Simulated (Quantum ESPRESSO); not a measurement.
# Band extrema and thermoelectric coefficients of Ca2Ge, part 2 of 5

Aim: where do the bands of Ca2Ge have their extrema, how heavy are electrons and holes, and what Seebeck coefficient follows?

Quantum ESPRESSO 7.5; DFT LDA, scalar-relativistic, plane waves, PseudoDojo norm-conserving pseudopotentials.

So far, gap on the ground-state mesh (eV): step 2 (a first look on a coarse mesh) 0.540.

### 3. Relaxing the structure

Band edges move by tens of meV for each per cent of volume, so cell and ions are relaxed before anything is read from the bands.

Contents of relax.in:

```
&control
   calculation = 'vc-relax'
   prefix = 'x'
   outdir = './tmp'
   pseudo_dir = './pseudo'
   tprnfor = .true.
   tstress = .true.
   forc_conv_thr = 2.0d-05
   etot_conv_thr = 1.0d-07
   nstep = 40
/
&system
   ibrav = 0
   nat = 3
   ntyp = 2
   ecutwfc = 78.0
   occupations = 'fixed'
   nbnd = 19
/
&electrons
   conv_thr = 1.0d-11
   mixing_beta = 0.7
   electron_maxstep = 100
/
&ions
/
&cell
   press_conv_thr = 0.1
/
ATOMIC_SPECIES
 Ca     40.0780  Ca.upf
 Ge     72.6300  Ge.upf
CELL_PARAMETERS angstrom
     0.000000000    3.593705000    3.593705000
     3.593705000    0.000000000    3.593705000
     3.593705000    3.593705000    0.000000000
ATOMIC_POSITIONS crystal
 Ca     0.750000000   0.750000000   0.750000000
 Ca     0.250000000   0.250000000   0.250000000
 Ge     0.000000000   0.000000000   0.000000000
K_POINTS automatic
 8 8 8 0 0 0
```

Started as:

```console
OMP_NUM_THREADS=1 mpirun -n 4 pw.x -nk 4 -in relax.in > relax.out
```

Log:

```text
[banner, memory and clock lines left out]
Program PWSCF v.7.5

     Message from routine setup:
     using ibrav=0 with symmetry is DISCOURAGED, use correct ibrav instead

     G-vector sticks info

     bravais-lattice index     =            0
     lattice parameter (alat)  =       9.6041  a.u.
     unit-cell volume          =     626.4031 (a.u.)^3
     number of atoms/cell      =            3
     number of atomic types    =            2
     number of electrons       =        34.00
     number of Kohn-Sham states=           19
     kinetic-energy cutoff     =      78.0000  Ry
     charge density cutoff     =     312.0000  Ry
     scf convergence threshold =      1.0E-11
     mixing beta               =       0.7000
     number of iterations used =            8  plain     mixing
     energy convergence thresh.=      1.0E-07
     force convergence thresh. =      2.0E-05
     press convergence thresh. =      1.0E-01
     Exchange-correlation= SLA  PW   NOGX NOGC
                           (   1   4   0   0   0   0   0)
     nstep                     =           40

     celldm(1)=   9.604091  celldm(2)=   0.000000  celldm(3)=   0.000000
     celldm(4)=   0.000000  celldm(5)=   0.000000  celldm(6)=   0.000000

     crystal axes: (cart. coord. in units of alat)
               a(1) = (   0.000000   0.707107   0.707107 )
               a(2) = (   0.707107   0.000000   0.707107 )
               a(3) = (   0.707107   0.707107   0.000000 )

     reciprocal axes: (cart. coord. in units 2 pi/alat)
               b(1) = ( -0.707107  0.707107  0.707107 )
               b(2) = (  0.707107 -0.707107  0.707107 )
               b(3) = (  0.707107  0.707107 -0.707107 )

     PseudoPot. # 1 for Ca read from file:
     ./pseudo/Ca.upf
     Pseudo is Norm-conserving + core correction, Zval = 10.0
     Using radial grid of 1724 points,  6 beta functions with:
                l(1) =   0
                l(2) =   0
                l(3) =   1
                l(4) =   1
                l(5) =   2
                l(6) =   2

     PseudoPot. # 2 for Ge read from file:
     ./pseudo/Ge.upf
     Pseudo is Norm-conserving + core correction, Zval = 14.0
     Using radial grid of 1524 points,  6 beta functions with:
                l(1) =   0
                l(2) =   0
                l(3) =   1
                l(4) =   1
                l(5) =   2
                l(6) =   2

     atomic species   valence    mass     pseudopotential
     Ca               10.00    40.07800     Ca( 1.00)
     Ge               14.00    72.63000     Ge( 1.00)

     48 Sym. Ops., with inversion, found

   Cartesian axes

     site n.     atom                  positions (alat units)
         1        Ca     tau(   1) = (   1.0606602   1.0606602   1.0606602  )
         2        Ca     tau(   2) = (   0.3535534   0.3535534   0.3535534  )
         3        Ge     tau(   3) = (   0.0000000   0.0000000   0.0000000  )

     number of k points=    29
                       cart. coord. in units 2pi/alat
        k(    1) = (   0.0000000   0.0000000   0.0000000), wk =   0.0039062
        k(    2) = (   0.0883883   0.0883883  -0.0883883), wk =   0.0312500
        k(    3) = (   0.1767767   0.1767767  -0.1767767), wk =   0.0312500
        k(    4) = (   0.2651650   0.2651650  -0.2651650), wk =   0.0312500
        k(    5) = (  -0.3535534  -0.3535534   0.3535534), wk =   0.0156250
        k(    6) = (   0.1767767   0.0000000   0.0000000), wk =   0.0234375
        k(    7) = (   0.2651650   0.0883883  -0.0883883), wk =   0.0937500
        k(    8) = (   0.3535534   0.1767767  -0.1767767), wk =   0.0937500
        k(    9) = (  -0.2651650  -0.4419417   0.4419417), wk =   0.0937500
        k(   10) = (  -0.1767767  -0.3535534   0.3535534), wk =   0.0937500
        k(   11) = (  -0.0883883  -0.2651650   0.2651650), wk =   0.0937500
        k(   12) = (   0.0000000  -0.1767767   0.1767767), wk =   0.0468750
        k(   13) = (   0.3535534   0.0000000   0.0000000), wk =   0.0234375
        k(   14) = (   0.4419417   0.0883883  -0.0883883), wk =   0.0937500
        k(   15) = (  -0.1767767  -0.5303301   0.5303301), wk =   0.0937500
        k(   16) = (  -0.0883883  -0.4419417   0.4419417), wk =   0.0937500
[...]
Dense  grid:    58119 G-vectors     FFT dimensions: (  54,  54,  54)

     Initial potential from superposition of free atoms

     starting charge      33.9907, renormalised to      34.0000
     Starting wfcs are   19 randomized atomic wfcs

     per-process dynamical memory:    56.5 Mb

     Self-consistent Calculation

     iteration #  1     ecut=    78.00 Ry     beta= 0.70
     Davidson diagonalization with overlap
     ethr =  1.00E-02,  avg # of iterations =  7.8

     Threshold (ethr) on eigenvalues was too large:
     Diagonalizing with lowered threshold

     Davidson diagonalization with overlap
     ethr =  6.68E-04,  avg # of iterations =  5.3

     total energy              =    -333.25756134 Ry
     estimated scf accuracy    <       0.16031075 Ry

     iteration #  2     ecut=    78.00 Ry     beta= 0.70
     Davidson diagonalization with overlap
     ethr =  4.72E-04,  avg # of iterations =  5.3

     total energy              =    -333.28674217 Ry
     estimated scf accuracy    <       0.07473318 Ry

     iteration #  3     ecut=    78.00 Ry     beta= 0.70
     Davidson diagonalization with overlap
     ethr =  2.20E-04,  avg # of iterations =  4.1

     total energy              =    -333.30652418 Ry
     estimated scf accuracy    <       0.00138835 Ry

     iteration #  4     ecut=    78.00 Ry     beta= 0.70
     Davidson diagonalization with overlap
     c_bands:  1 eigenvalues not converged
     ethr =  4.08E-06,  avg # of iterations = 12.4

     total energy              =    -333.30688867 Ry
     estimated scf accuracy    <       0.00019777 Ry

     iteration #  5     ecut=    78.00 Ry     beta= 0.70
     Davidson diagonalization with overlap
     ethr =  5.82E-07,  avg # of iterations =  6.0

     total energy              =    -333.30695467 Ry
     estimated scf accuracy    <       0.00002750 Ry

     iteration #  6     ecut=    78.00 Ry     beta= 0.70
     Davidson diagonalization with overlap
     ethr =  8.09E-08,  avg # of iterations =  4.0

     total energy              =    -333.30696211 Ry
     estimated scf accuracy    <       0.00000004 Ry

     iteration #  7     ecut=    78.00 Ry     beta= 0.70
     Davidson diagonalization with overlap
     ethr =  1.23E-10,  avg # of iterations = 10.0

     total energy              =    -333.30696253 Ry
     estimated scf accuracy    <       0.00000009 Ry

[...]
l(1) =   0
                l(2) =   0
                l(3) =   1
                l(4) =   1
                l(5) =   2
                l(6) =   2

     atomic species   valence    mass     pseudopotential
     Ca               10.00    40.07800     Ca( 1.00)
     Ge               14.00    72.63000     Ge( 1.00)

     48 Sym. Ops., with inversion, found

   Cartesian axes

     site n.     atom                  positions (alat units)
         1        Ca     tau(   1) = (   1.0345297   1.0345297   1.0345297  )
         2        Ca     tau(   2) = (   0.3448432   0.3448432   0.3448432  )
         3        Ge     tau(   3) = (  -0.0000000   0.0000000  -0.0000000  )

     number of k points=    29
                       cart. coord. in units 2pi/alat
[...]
k(   22) = (   0.3624836   0.1812418  -0.0000000), wk =   0.0937500
        k(   23) = (  -0.2718627  -0.4531044   0.6343462), wk =   0.1875000
        k(   24) = (  -0.1812418  -0.3624836   0.5437253), wk =   0.0937500
        k(   25) = (  -0.1812418  -0.5437253   0.7249671), wk =   0.0937500
        k(   26) = (  -0.0906209  -0.4531044   0.6343462), wk =   0.1875000
        k(   27) = (   0.0000000  -0.3624836   0.5437253), wk =   0.0937500
        k(   28) = (  -0.7249671   0.1812418   0.0000000), wk =   0.0468750
        k(   29) = (  -0.7249671   0.3624836  -0.0000000), wk =   0.0234375

     Dense  grid:    54097 G-vectors     FFT dimensions: (  54,  54,  54)

     Initial potential from superposition of free atoms

     starting charge      33.9907, renormalised to      34.0000
     Starting wfcs are   19 randomized atomic wfcs

     per-process dynamical memory:    57.0 Mb

     Self-consistent Calculation

[...]
c_bands:  1 eigenvalues not converged
     c_bands:  1 eigenvalues not converged
     c_bands:  2 eigenvalues not converged
     c_bands:  2 eigenvalues not converged
     c_bands:  2 eigenvalues not converged
     c_bands:  2 eigenvalues not converged
     c_bands:  2 eigenvalues not converged
     c_bands:  2 eigenvalues not converged
[...]
total energy              =    -333.31122117 Ry
[...]
iteration #  5     ecut=    78.00 Ry     beta= 0.70
     Davidson diagonalization with overlap
     ethr =  3.35E-07,  avg # of iterations =  5.3

     total energy              =    -333.31126556 Ry
     estimated scf accuracy    <       0.00002140 Ry

     iteration #  6     ecut=    78.00 Ry     beta= 0.70
     Davidson diagonalization with overlap
     ethr =  6.29E-08,  avg # of iterations =  3.5

     total energy              =    -333.31127097 Ry
     estimated scf accuracy    <       0.00000004 Ry

     iteration #  7     ecut=    78.00 Ry     beta= 0.70
     Davidson diagonalization with overlap
     c_bands:  1 eigenvalues not converged
     ethr =  1.14E-10,  avg # of iterations =  9.2

     total energy              =    -333.31127129 Ry
     estimated scf accuracy    <       0.00000010 Ry

     iteration #  8     ecut=    78.00 Ry     beta= 0.70
     Davidson diagonalization with overlap
     ethr =  1.14E-10,  avg # of iterations =  4.8

     total energy              =    -333.31127131 Ry
     estimated scf accuracy    <          5.8E-10 Ry

     iteration #  9     ecut=    78.00 Ry     beta= 0.70
     Davidson diagonalization with overlap
     ethr =  1.72E-12,  avg # of iterations =  5.7

     total energy              =    -333.31127131 Ry
     estimated scf accuracy    <          5.4E-10 Ry

     iteration # 10     ecut=    78.00 Ry     beta= 0.70
     Davidson diagonalization with overlap
     ethr =  1.59E-12,  avg # of iterations =  4.4

     total energy              =    -333.31127131 Ry
     estimated scf accuracy    <          2.6E-11 Ry

     iteration # 11     ecut=    78.00 Ry     beta= 0.70
     Davidson diagonalization with overlap
     ethr =  1.00E-13,  avg # of iterations =  3.8

     total energy              =    -333.31127131 Ry
     estimated scf accuracy    <          5.7E-12 Ry

     iteration # 12     ecut=    78.00 Ry     beta= 0.70
     Davidson diagonalization with overlap
     ethr =  1.00E-13,  avg # of iterations =  2.5

     End of self-consistent calculation

          k = 0.0000 0.0000 0.0000 (  6735 PWs)   bands (ev):

[...]
k = 0.2719 0.2719-0.2719 (  6772 PWs)   bands (ev):

[...]
k = 0.1812 0.0000-0.0000 (  6747 PWs)   bands (ev):

[...]
k = 0.2719 0.0906-0.0906 (  6758 PWs)   bands (ev):

[...]
k = 0.3625 0.1812-0.1812 (  6761 PWs)   bands (ev):

[...]
k = 0.3625 0.0000-0.0000 (  6811 PWs)   bands (ev):

[...]
k = 0.4531 0.0906-0.0906 (  6769 PWs)   bands (ev):

[...]
k =-0.0000-0.3625 0.3625 (  6773 PWs)   bands (ev):

[...]
k = 0.5437 0.0000-0.0000 (  6766 PWs)   bands (ev):

[...]
k =-0.0906-0.6343 0.6343 (  6771 PWs)   bands (ev):

[...]
k =-0.0000-0.5437 0.5437 (  6765 PWs)   bands (ev):

[...]
k =-0.7250-0.0000 0.0000 (  6782 PWs)   bands (ev):

[...]
k = 0.3625 0.1812-0.0000 (  6758 PWs)   bands (ev):

[...]
6.2982   8.1814   8.6992

          k =-0.2719-0.4531 0.6343 (  6760 PWs)   bands (ev):

[...]
6.3918   8.0533   8.9612

          k =-0.1812-0.3625 0.5437 (  6758 PWs)   bands (ev):

[...]
6.4287   7.9889   9.1381

          k =-0.1812-0.5437 0.7250 (  6780 PWs)   bands (ev):

[...]
6.3855   7.5771   8.9163

          k =-0.0906-0.4531 0.6343 (  6762 PWs)   bands (ev):

   -33.5843 -33.5765 -16.0933 -16.0908 -16.0879 -16.0713 -16.0699 -14.9943
   -14.9755 -14.9022 -14.8102 -14.7408 -14.7336  -0.1701   4.9055   5.5895
     6.3671   7.5868   9.0398

          k = 0.0000-0.3625 0.5437 (  6758 PWs)   bands (ev):

   -33.5834 -33.5774 -16.0941 -16.0906 -16.0886 -16.0709 -16.0701 -14.9904
   -14.9591 -14.8612 -14.8520 -14.7605 -14.7309  -0.1999   5.0551   5.3939
     6.3912   7.7513   9.1642

          k =-0.7250 0.1812 0.0000 (  6768 PWs)   bands (ev):

   -33.5875 -33.5732 -16.0923 -16.0915 -16.0866 -16.0717 -16.0697 -15.0101
   -14.9812 -14.9411 -14.7701 -14.7328 -14.7227  -0.1412   4.6567   6.0417
     6.3400   7.3244   8.6655

          k =-0.7250 0.3625-0.0000 (  6740 PWs)   bands (ev):

   -33.5804 -33.5804 -16.0923 -16.0892 -16.0892 -16.0713 -16.0700 -15.0015
   -14.9900 -14.8561 -14.8561 -14.7310 -14.7245  -0.1402   5.2457   5.2457
     6.2190   7.5854   9.1195

     highest occupied, lowest unoccupied level (ev):     6.5487    6.9977

!    total energy              =    -333.31127131 Ry
     estimated scf accuracy    <          1.4E-14 Ry

     The total energy is the sum of the following terms:
     one-electron contribution =    -172.12536915 Ry
     hartree contribution      =      98.26300193 Ry
     xc contribution           =     -72.04653144 Ry
     ewald contribution        =    -187.40237265 Ry

     convergence has been achieved in  12 iterations

     Forces acting on atoms (cartesian axes, Ry/au):

     atom    1 type  1   force =     0.00000000    0.00000000   -0.00000000
     atom    2 type  1   force =     0.00000000   -0.00000000    0.00000000
     atom    3 type  2   force =     0.00000000    0.00000000   -0.00000000

     Total force =     0.000000     Total SCF correction =     0.000000

     Computing stress (Cartesian axis) and pressure

          total   stress  (Ry/bohr**3)                   (kbar)     P=       -0.06
  -0.00000041   0.00000000   0.00000000           -0.06        0.00        0.00
   0.00000000  -0.00000041   0.00000000            0.00       -0.06        0.00
   0.00000000   0.00000000  -0.00000041            0.00        0.00       -0.06

     XML data file, charge density, pseudopotentials, collected wavefunctions
```

Run time: 2.4 min. Hardware: 4 MPI ranks of Arm Neoverse V2, shared host; peak memory 0.11 GiB.

Relaxation path:

| step | energy less that of the first step (eV) | largest force (eV/Å) | volume (Å³) |
| --- | --- | --- | --- |
| 1 | 0.0000 | 0.0000 | 92.82 |
| 2 | -0.0190 | 0.0000 | 91.58 |
| 3 | -0.0408 | 0.0000 | 89.73 |
| 4 | -0.0576 | 0.0000 | 87.00 |
| 5 | -0.0587 | 0.0000 | 86.08 |
| 6 | -0.0587 | 0.0000 | 86.13 |
| 7 | -0.0587 | 0.0000 | 86.13 |
| 8 | -0.0586 | 0.0000 | 86.13 |

| conventional cell, symmetrised | before | after | change |
| --- | --- | --- | --- |
| a (Å) | 7.187 | 7.010 | -2.5 % |
| b (Å) | 7.187 | 7.010 | -2.5 % |
| c (Å) | 7.187 | 7.010 | -2.5 % |
| volume (Å³/atom) | 30.94 | 28.71 | -7.2 % |

The relaxed structure:

```cif
data_structure
_symmetry_space_group_name_H-M 'P 1'
_symmetry_Int_Tables_number 1
_cell_length_a 4.9571
_cell_length_b 4.9571
_cell_length_c 4.9571
_cell_angle_alpha 60.000
_cell_angle_beta 60.000
_cell_angle_gamma 60.000
_cell_volume 86.13
loop_
_atom_site_label
_atom_site_type_symbol
_atom_site_fract_x
_atom_site_fract_y
_atom_site_fract_z
_atom_site_occupancy
Ca1 Ca 0.75000 0.75000 0.75000 1
Ca2 Ca 0.25000 0.25000 0.25000 1
Ge3 Ge 0.00000 0.00000 0.00000 1
```

Numbers from this step:

```yaml
free_energy: -4534.9309 eV
energy_per_atom: -1511.6436 eV
volume_per_atom: 28.71 Å³
pressure: -0.006000 GPa
gap_on_the_ground_state_mesh: 0.4490 eV
```

The cell shrank by 7.2 % in volume.

(Continued in part 3 of 5.)

[Launcher and loader lines and one remark on files are left out of these logs.]

[Logs are printed without paths, hosts, clocks, repeated set-up lines and the standing remarks that a program may print on its own settings, such as how far it seeks lower states.]

[Hosts, paths, dates, database ids (printed as entryN), source tags and the programs' standing remarks are cut or masked in the printed files.]
